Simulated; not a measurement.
# Al2O3 (R-3c): N_i (void), q = −1, part 2 of 2

How does the lattice of Al2O3 (R-3c) respond to N_i (void) at charge −1, and which states lie at the filling edge? The model is a cell of 80 host atoms with 1 N put in.

Plane-wave PAW DFT, PBEsol; relaxation and single points of a defect supercell at fixed charge in a uniform background.

So far. Step 2 (Relaxation, PBEsol): Among the atoms that came to bonding distance: O10–N81 1.47 Å (from 1.93).

## (3) Single point on the relaxed structure

Level of this step: plane-wave PAW DFT, PBEsol; single point of a charged defect supercell on the structure relaxed with PBEsol; PAW set soft_1.

Defect states can disperse in a cell of this size, so the energy is taken again at a 2×2×2 shifted mesh, on the relaxed structure. This run also reports how far each state near the gap is spread.

The sampling is now a 2×2×2 shifted mesh.

File qm1.point/input.yaml:

```yaml
crystal:
  checkpoint: "../qm1.relax_smeared.run"
  host: checkpoint
total_charge: -1
basis:
  ecutwfc: 420
  xc_grid: 2
hamiltonian:
  xc: pbesol
  pseudopotentials: { kind: paw, paw: { folder: soft_1 }, xc_functional: pbe }
kpoints:
  mp_grid: { grid: [2, 2, 2], shift: [0.5, 0.5, 0.5] }
scf:
  occupations: { method: fermi_dirac, width: 0.01 }
  max_iter: 60
output:
  forces: true
  eigenvalues: true
  charged_corrections:
    epsilon: [3.29, 3.29, 3.26]
    static_epsilon: [9.66, 9.66, 11.75]
    defect_position: [0.494839, 0.495925, 0.009237]
  eigenstates: { localisation: true }
  populations: true
  band_densities: [{ bands: [v1, v1] }, { bands: [c1, c1] }]
  write_density: true
  write_potential: true
  volumetric_format: npy
checkpoint:
  read: "../qm1.relax_smeared.run"
  write: "../qm1.point.run"
  compress: false
  write_wavefunctions: false
  write_every: 100000
```

Started as:

```sh
$ dft run input.yaml --threads 4 --pin off --max-ram 7536MiB --backend cpu --events-out ev --progress --plain --runs-dir out
```

Numbers of over 12 decimals in the logs are rounded to 6 here.

The program printed:

```text
[...]
crystal.checkpoint: the structure is that of <dir>, a `relax` run, at its step 20: its result, under pbesol at a charge of -1 e; 81 atoms read, 0 with a starting moment; crystal.structure_sha256 for this input is
[...]
Crystal: 81 atoms, lattice volume = 684.717 Å³
Basis set: ecut = 420 eV, 13355 PW (Γ), exchange–correlation on 144×144×144 points (8 copies of the dense FFT grid, shifted against one another)
Bands: 276, of which v1, the nominal top of the filled ones, is band 195 counted from 1 (194 counted from 0)
Symmetry: 1 space group operations
[...]
k-points: 4 of 8 (time reversal used)
[...]
iter 1 solved again at ethr=2.08e-7 eV; its pass at ethr=3.10e-3 eV (dr2=8.12e-4 eV) is discarded
[...]
SCF iter   6: F=-44191.673235 eV  HF=-44191.673235 eV  |F-HF|=2.04e-9  |Δ(HF+E_count)|=   5.28e-8  Δρ=1.30e-6  dr2=9.84e-9  ethr=2.56e-11  ⟨swp⟩=11.5  Hψ=7379  notcnv=0
SCF 1 converged in 6 iterations: F = -44191.673235 eV  dr2 = 9.84e-9
[...]
SCF converged after 6 iterations
Free energy (F): -44191.673235 eV
[...]
Internal energy: -44191.673235 eV  (E = F + TS)
E sigma→0 (E₀):  -44191.673235 eV
Fermi energy:    11.949988 eV
[...]
--- Forces (eV/Å), atoms counted from 1 ---
  atom   1  Al    -0.01221881     0.01912640     0.00429178
  atom   2  Al    -0.00330662     0.00153181    -0.00360347
  [... 7 atoms left out ...]
  atom  10  O     -0.00873878    -0.00790950    -0.01652467
  [... 1 atom left out ...]
  atom  12  Al     0.00122879    -0.01517628     0.02171903
  [... 15 atoms left out ...]
  atom  28  O     -0.00876924     0.02566247     0.02129152
  [... 7 atoms left out ...]
  atom  36  O      0.02312060     0.01646095     0.00294604
  [... 10 atoms left out ...]
  atom  47  O      0.00555611    -0.01536310    -0.00632730
  [... 11 atoms left out ...]
  atom  59  O      0.02745837     0.01009500    -0.01571912
  [... 3 atoms left out ...]
  atom  63  Al    -0.00669029    -0.00948984    -0.01026901
  [... 11 atoms left out ...]
  atom  75  O      0.01684329     0.01002199     0.01280397
  [... 5 atoms left out ...]
  atom  81  N     -0.01032920     0.00865426    -0.00615634
  max |Σ_I F_I| component: 5.89e-5 eV/Å
[...]
F Makov-Payne    = n/a  (the rows are of the electrons' constant alone; dft place-levels tells what screens the charge)
[...]
--- Band table (eV) ---
[...]
[... further k-points left out ...]
--- Löwdin populations: 81 sites ---
  site symbol       q [e]
     0     Al      1.7548
     1     Al      1.7567
  [... 7 atoms left out ...]
     9      O      6.5118
  [... 1 atom left out ...]
    11     Al      1.7914
  [... 15 atoms left out ...]
    27      O      6.7796
  [... 7 atoms left out ...]
    35      O      6.7782
  [... 10 atoms left out ...]
    46      O      6.7924
  [... 11 atoms left out ...]
    58      O      6.7795
  [... 3 atoms left out ...]
    62     Al      1.7508
  [... 11 atoms left out ...]
    74      O      6.7672
  [... 5 atoms left out ...]
    80      N      5.6524
  spilling = 0.008033 (of n_electrons = 390.000000)
--- Band densities, each state counted as filled ---
  window                                       electrons  max residual (eV)  cut levels
  bands: [v1, v1]                               2.000000             2.6e-9           0
  bands: [c1, c1]                               2.000000             4.0e-5           0
```

It took 69 s on 4 threads of Arm Neoverse V1, shared host; peak memory 3.6 GiB.

Under PBEsol at a 2×2×2 shifted mesh the largest force component on this structure is 0.03 eV/Å.

From eigenstates.tsv, first k-point; energies on the run's zero. The participation number counts the atoms that a state is spread over, of 81; bands count from 0.

| spin | band | energy (eV) | occupation | participation | largest share on | share |
| --- | --- | --- | --- | --- | --- | --- |
| both | 189 | 7.513 | 2.00 | 30.4 | O79 | 0.10 |
| both | 190 | 7.616 | 2.00 | 24.4 | O79 | 0.14 |
| both | 191 | 7.694 | 2.00 | 15.6 | O79 | 0.19 |
| both | 192 | 7.888 | 2.00 | 6.5 | O50 | 0.35 |
| both | 193 | 9.331 | 2.00 | 4.6 | N81 | 0.40 |
| both | 194 | 9.866 | 2.00 | 3.2 | N81 | 0.53 |
| both | 195 | 14.019 | 0.00 | 78.1 | Al63 | 0.02 |
| both | 196 | 15.173 | 0.00 | 6.6 | N81 | 0.30 |
| both | 197 | 15.513 | 0.00 | 71.2 | N81 | 0.04 |
| both | 198 | 16.264 | 0.00 | 10.6 | Al63 | 0.28 |
| both | 199 | 16.497 | 0.00 | 58.5 | O25 | 0.05 |

Under PBEsol at the first k-point of a 2×2×2 shifted mesh, the highest filled state is spread over 3 of 81 atoms, and the lowest empty one, 4.15 eV above it, is spread over 78 of 81 atoms.

Valence electrons by atom (Löwdin), nearest atoms first, with the excess over far atoms of the same element, which can also hold differences between inequivalent host sites (the log counts sites from 0):

| atom | distance from the centre (Å) | electrons | excess |
| --- | --- | --- | --- |
| N81 | 1.04 | 5.652 | - |
| Al63 | 1.46 | 1.751 | -0.001 |
| Al12 | 1.94 | 1.791 | 0.039 |
| O75 | 2.00 | 6.767 | -0.011 |
| O36 | 2.13 | 6.778 | 0.000 |
| O28 | 2.13 | 6.780 | 0.001 |
| O59 | 2.18 | 6.780 | 0.001 |
| O47 | 2.27 | 6.792 | 0.014 |

Smooth density of the highest filled band in the ac plane at fractional y = 0.496, through the centre, with atoms of O and N within 0.45 Å of it.

Values in units of 1e-1 Å⁻³, 13 rows by 16 columns, each cell a mean:
```
0.0 0.0 0.0 0.0 0.0 0.0 0.1 0.4 0.3 0.1 0.0 0.1 0.0 0.0 0.0 0.0
0.0 0.0 0.0 0.0 0.0 0.0 0.0 0.0 0.0 0.0 0.0 0.1 0.0 0.0 0.0 0.0
0.0 0.0 0.0 0.0 0.0 0.0 0.0 0.0 0.0 0.0 0.0 0.0 0.0 0.0 0.0 0.0
0.0 0.0 0.0 0.0 0.0 0.0 0.0 0.0 0.0 0.0 0.0 0.0 0.0 0.0 0.0 0.0
0.0 0.0 0.0 0.0 0.0 0.0 0.0 0.0 0.0 0.0 0.0 0.0 0.0 0.0 0.0 0.0
0.0 0.0 0.0 0.0 0.0 0.0 0.0 0.0 0.0 0.0 0.0 0.0 0.0 0.0 0.0 0.0
0.0 0.0 0.0 0.0 0.0 0.0 0.0 0.0 0.0 0.0 0.0 0.0 0.0 0.0 0.0 0.0
0.0 0.0 0.0 0.0 0.0 0.0 0.0 0.0 0.0 0.0 0.0 0.0 0.0 0.0 0.0 0.0
0.0 0.0 0.0 0.0 0.0 0.0 0.0 0.0 0.0 0.0 0.0 0.0 0.0 0.0 0.0 0.0
0.0 0.0 0.1 0.0 0.0 0.0 0.0 0.0 0.0 0.0 0.0 0.0 0.0 0.0 0.0 0.0
0.0 0.0 0.3 2.1 0.1 0.2 0.3 0.1 0.0 0.0 0.0 0.0 0.0 0.0 0.0 0.0
0.0 0.0 0.0 0.3 0.1 1.9 5.7 1.4 0.2 0.0 0.0 0.0 0.0 0.0 0.0 0.0
0.0 0.0 0.0 0.0 0.0 0.4 4.6 2.8 0.6 0.1 0.0 0.0 0.0 0.0 0.0 0.0
```
Columns run along a (10.3 Å), rows up along c (10.3 Å). Atoms in or near the plane, at fractional coordinates: O at (0.22, 0.16), O at (0.28, 0.63), O at (0.23, 0.37), O at (0.23, 0.87), O at (0.79, 0.12), O at (0.78, 0.62), O at (0.72, 0.37), O at (0.72, 0.88), N at (0.40, 0.09).

Smooth density of the lowest empty band in the ac plane at fractional y = 0.496, through the centre, with atoms of O and N within 0.45 Å of it.

Ten steps, logarithmic in the rise over the least value, from '_' (0.00 Å⁻³) to '@' (0.20 Å⁻³), each cell a mean:
```
::::::..________::--==--::__::--==--......__..........::::
::::....__--==--..::----..__..::--::__--++==....::......::
........__::++++::__::::..____..::::..::++**==__::::::....
____......__::----__......____........__::==--__..::::::..
..____........________....................______..::::::..
....____..........________................................
........________......________........______....::::..____
__......____::::..__....________......____::::__......____
____......__--++==::__....______......__..==++==____....__
::::::::::....==++==____................__::==++::__......
::::::::::::..__::::____....::::::........__..--::__....::
::::::::::......______..::::::::::............______..::::
::::::..________........::::::::....________........::::::
::::::..__--==--__........::::::....__..----....::....::::
::::....__::++++--__................____--++--__..........
........____::==--____....________....__..----..__........
..........__________........________....__________....::..
::::::--::______..::::::::::..______________________......
..::--====----::..----::::::::......__________......______
..::--====**%%%%==--==--::::::::::::::____::..____....____
....::----::%%@@##==**==........::----..__--==--____......
..::..::::..==##**==%%**::..::::::::----..::++++::____....
::::::::::::......--**##==--======------::....--::____..::
::::::::........::--==++--::========::::::....______....::
```
Columns run along a (10.3 Å), rows up along c (10.3 Å). Atoms in or near the plane, at fractional coordinates: O at (0.22, 0.16), O at (0.28, 0.63), O at (0.23, 0.37), O at (0.23, 0.87), O at (0.79, 0.12), O at (0.78, 0.62), O at (0.72, 0.37), O at (0.72, 0.88), N at (0.40, 0.09).

Valence density in the ac plane at fractional y = 0.496, through the centre, with atoms of O and N within 0.45 Å of it. It is the smooth field of the valence electrons, not physical close to the nuclei.

Ten steps, logarithmic in the rise over the least value, from '0' (0.0 e/Å³) to '9' (7.1 e/Å³), each cell a mean:
```
00124554222344321245643222210
10024787532223211247886421122
21113699753122221136898632123
33112478863222332113688642223
33211245553222332211355532223
32211223332222332211223322222
32222344321123332223443211233
43223577642123443224677521134
43323579974112343224689852123
23212368985311233212579974101
01222235775310012222346764200
00123333344310001233333454210
00124554322221000245543222210
10024787532122100146886421122
21013699853223321125898632123
32111478864223332113688642223
32222235553222332111356542223
22234443332122232211233322222
32246875322112332112444311233
43236998643322332223577531134
43334799766543222223589863123
23222467667764311112479974211
11222234446775321122246775310
00123322224665322233323454310
```
Columns run along a (10.3 Å), rows up along c (10.3 Å). Atoms in or near the plane, at fractional coordinates: O at (0.22, 0.16), O at (0.28, 0.63), O at (0.23, 0.37), O at (0.23, 0.87), O at (0.79, 0.12), O at (0.78, 0.62), O at (0.72, 0.37), O at (0.72, 0.88), N at (0.40, 0.09).

From the caveats of place-levels on the PBEsol run of this state at a 2×2×2 shifted mesh, each cut to its opening words:

- charge −1: its displacements don't fall off away from the defect: farther atoms stand 0.028 Å off the host's places

## (4) Outcome

```json
{
 "charge": "−1",
 "total moment": "none, the run has no spin polarisation",
 "energy gained in the first finished relaxation of this state as set up": "8.46 eV, from the start as set up",
 "largest displacement from the places given at the start": "1.04 Å",
 "neighbours of N81": "O 1.47, Al 1.79, Al 1.86, Al 2.15, O 2.32, O 2.35 Å",
 "correction by place-levels, image charge and alignment (PBEsol)": "0.04 eV",
 "highest filled state at the first k-point": "spread over 3 of 81 atoms",
 "lowest empty state at the first k-point": "4.15 eV above it, spread over 78 of 81 atoms"
}
```

In words: At charge −1 the cell relaxes by 8.46 eV from its start (a figure that depends in part on that start) in its first finished relaxation; after the last one (PBEsol) atoms stand up to 1.04 Å from the places given at the start; at the first k-point the highest filled state is spread over 3 of 81 atoms and the lowest empty one lies 4.15 eV above it. place-levels (PBEsol) holds charge −1 at 0 μB (lowest) and 2 μB (1.42 eV over the lowest), and puts (0/−1) at 3.33 eV above the valence top, with a gap of 6.04 eV. The energy fell by 8.458 eV from the randomly displaced start; against the sites as typed, N81 ends farthest off, by 1.04 Å. N81 ends 1.04 Å from where it was put, so the defect's name tells the start alone. Against a neutral run at the same places, place-levels reads the difference in charge as narrow (1.18 Å where it is widest against the cell, wide from 1.36 Å); the carrier so read can be that of either run. Fixed occupations did not converge here, and a width of 0.01 eV did. Keep in mind: PBEsol makes the gap too small and tends to spread out bound carriers.

[Logs are printed without paths, hosts, clocks, repeated set-up lines and the standing remarks that a program may print on its own settings, such as how far it seeks lower states.]

[Hosts, paths, dates, database ids (printed as entryN), source tags and the programs' standing remarks are cut or masked in the printed files.]

[A defect's name tells the site on which it was built; relaxed atoms can leave that site.]

[For some hosts the program warned that the k-mesh of the response run may be too coarse for force constants and the static dielectric constant; such warnings are not shown here.]
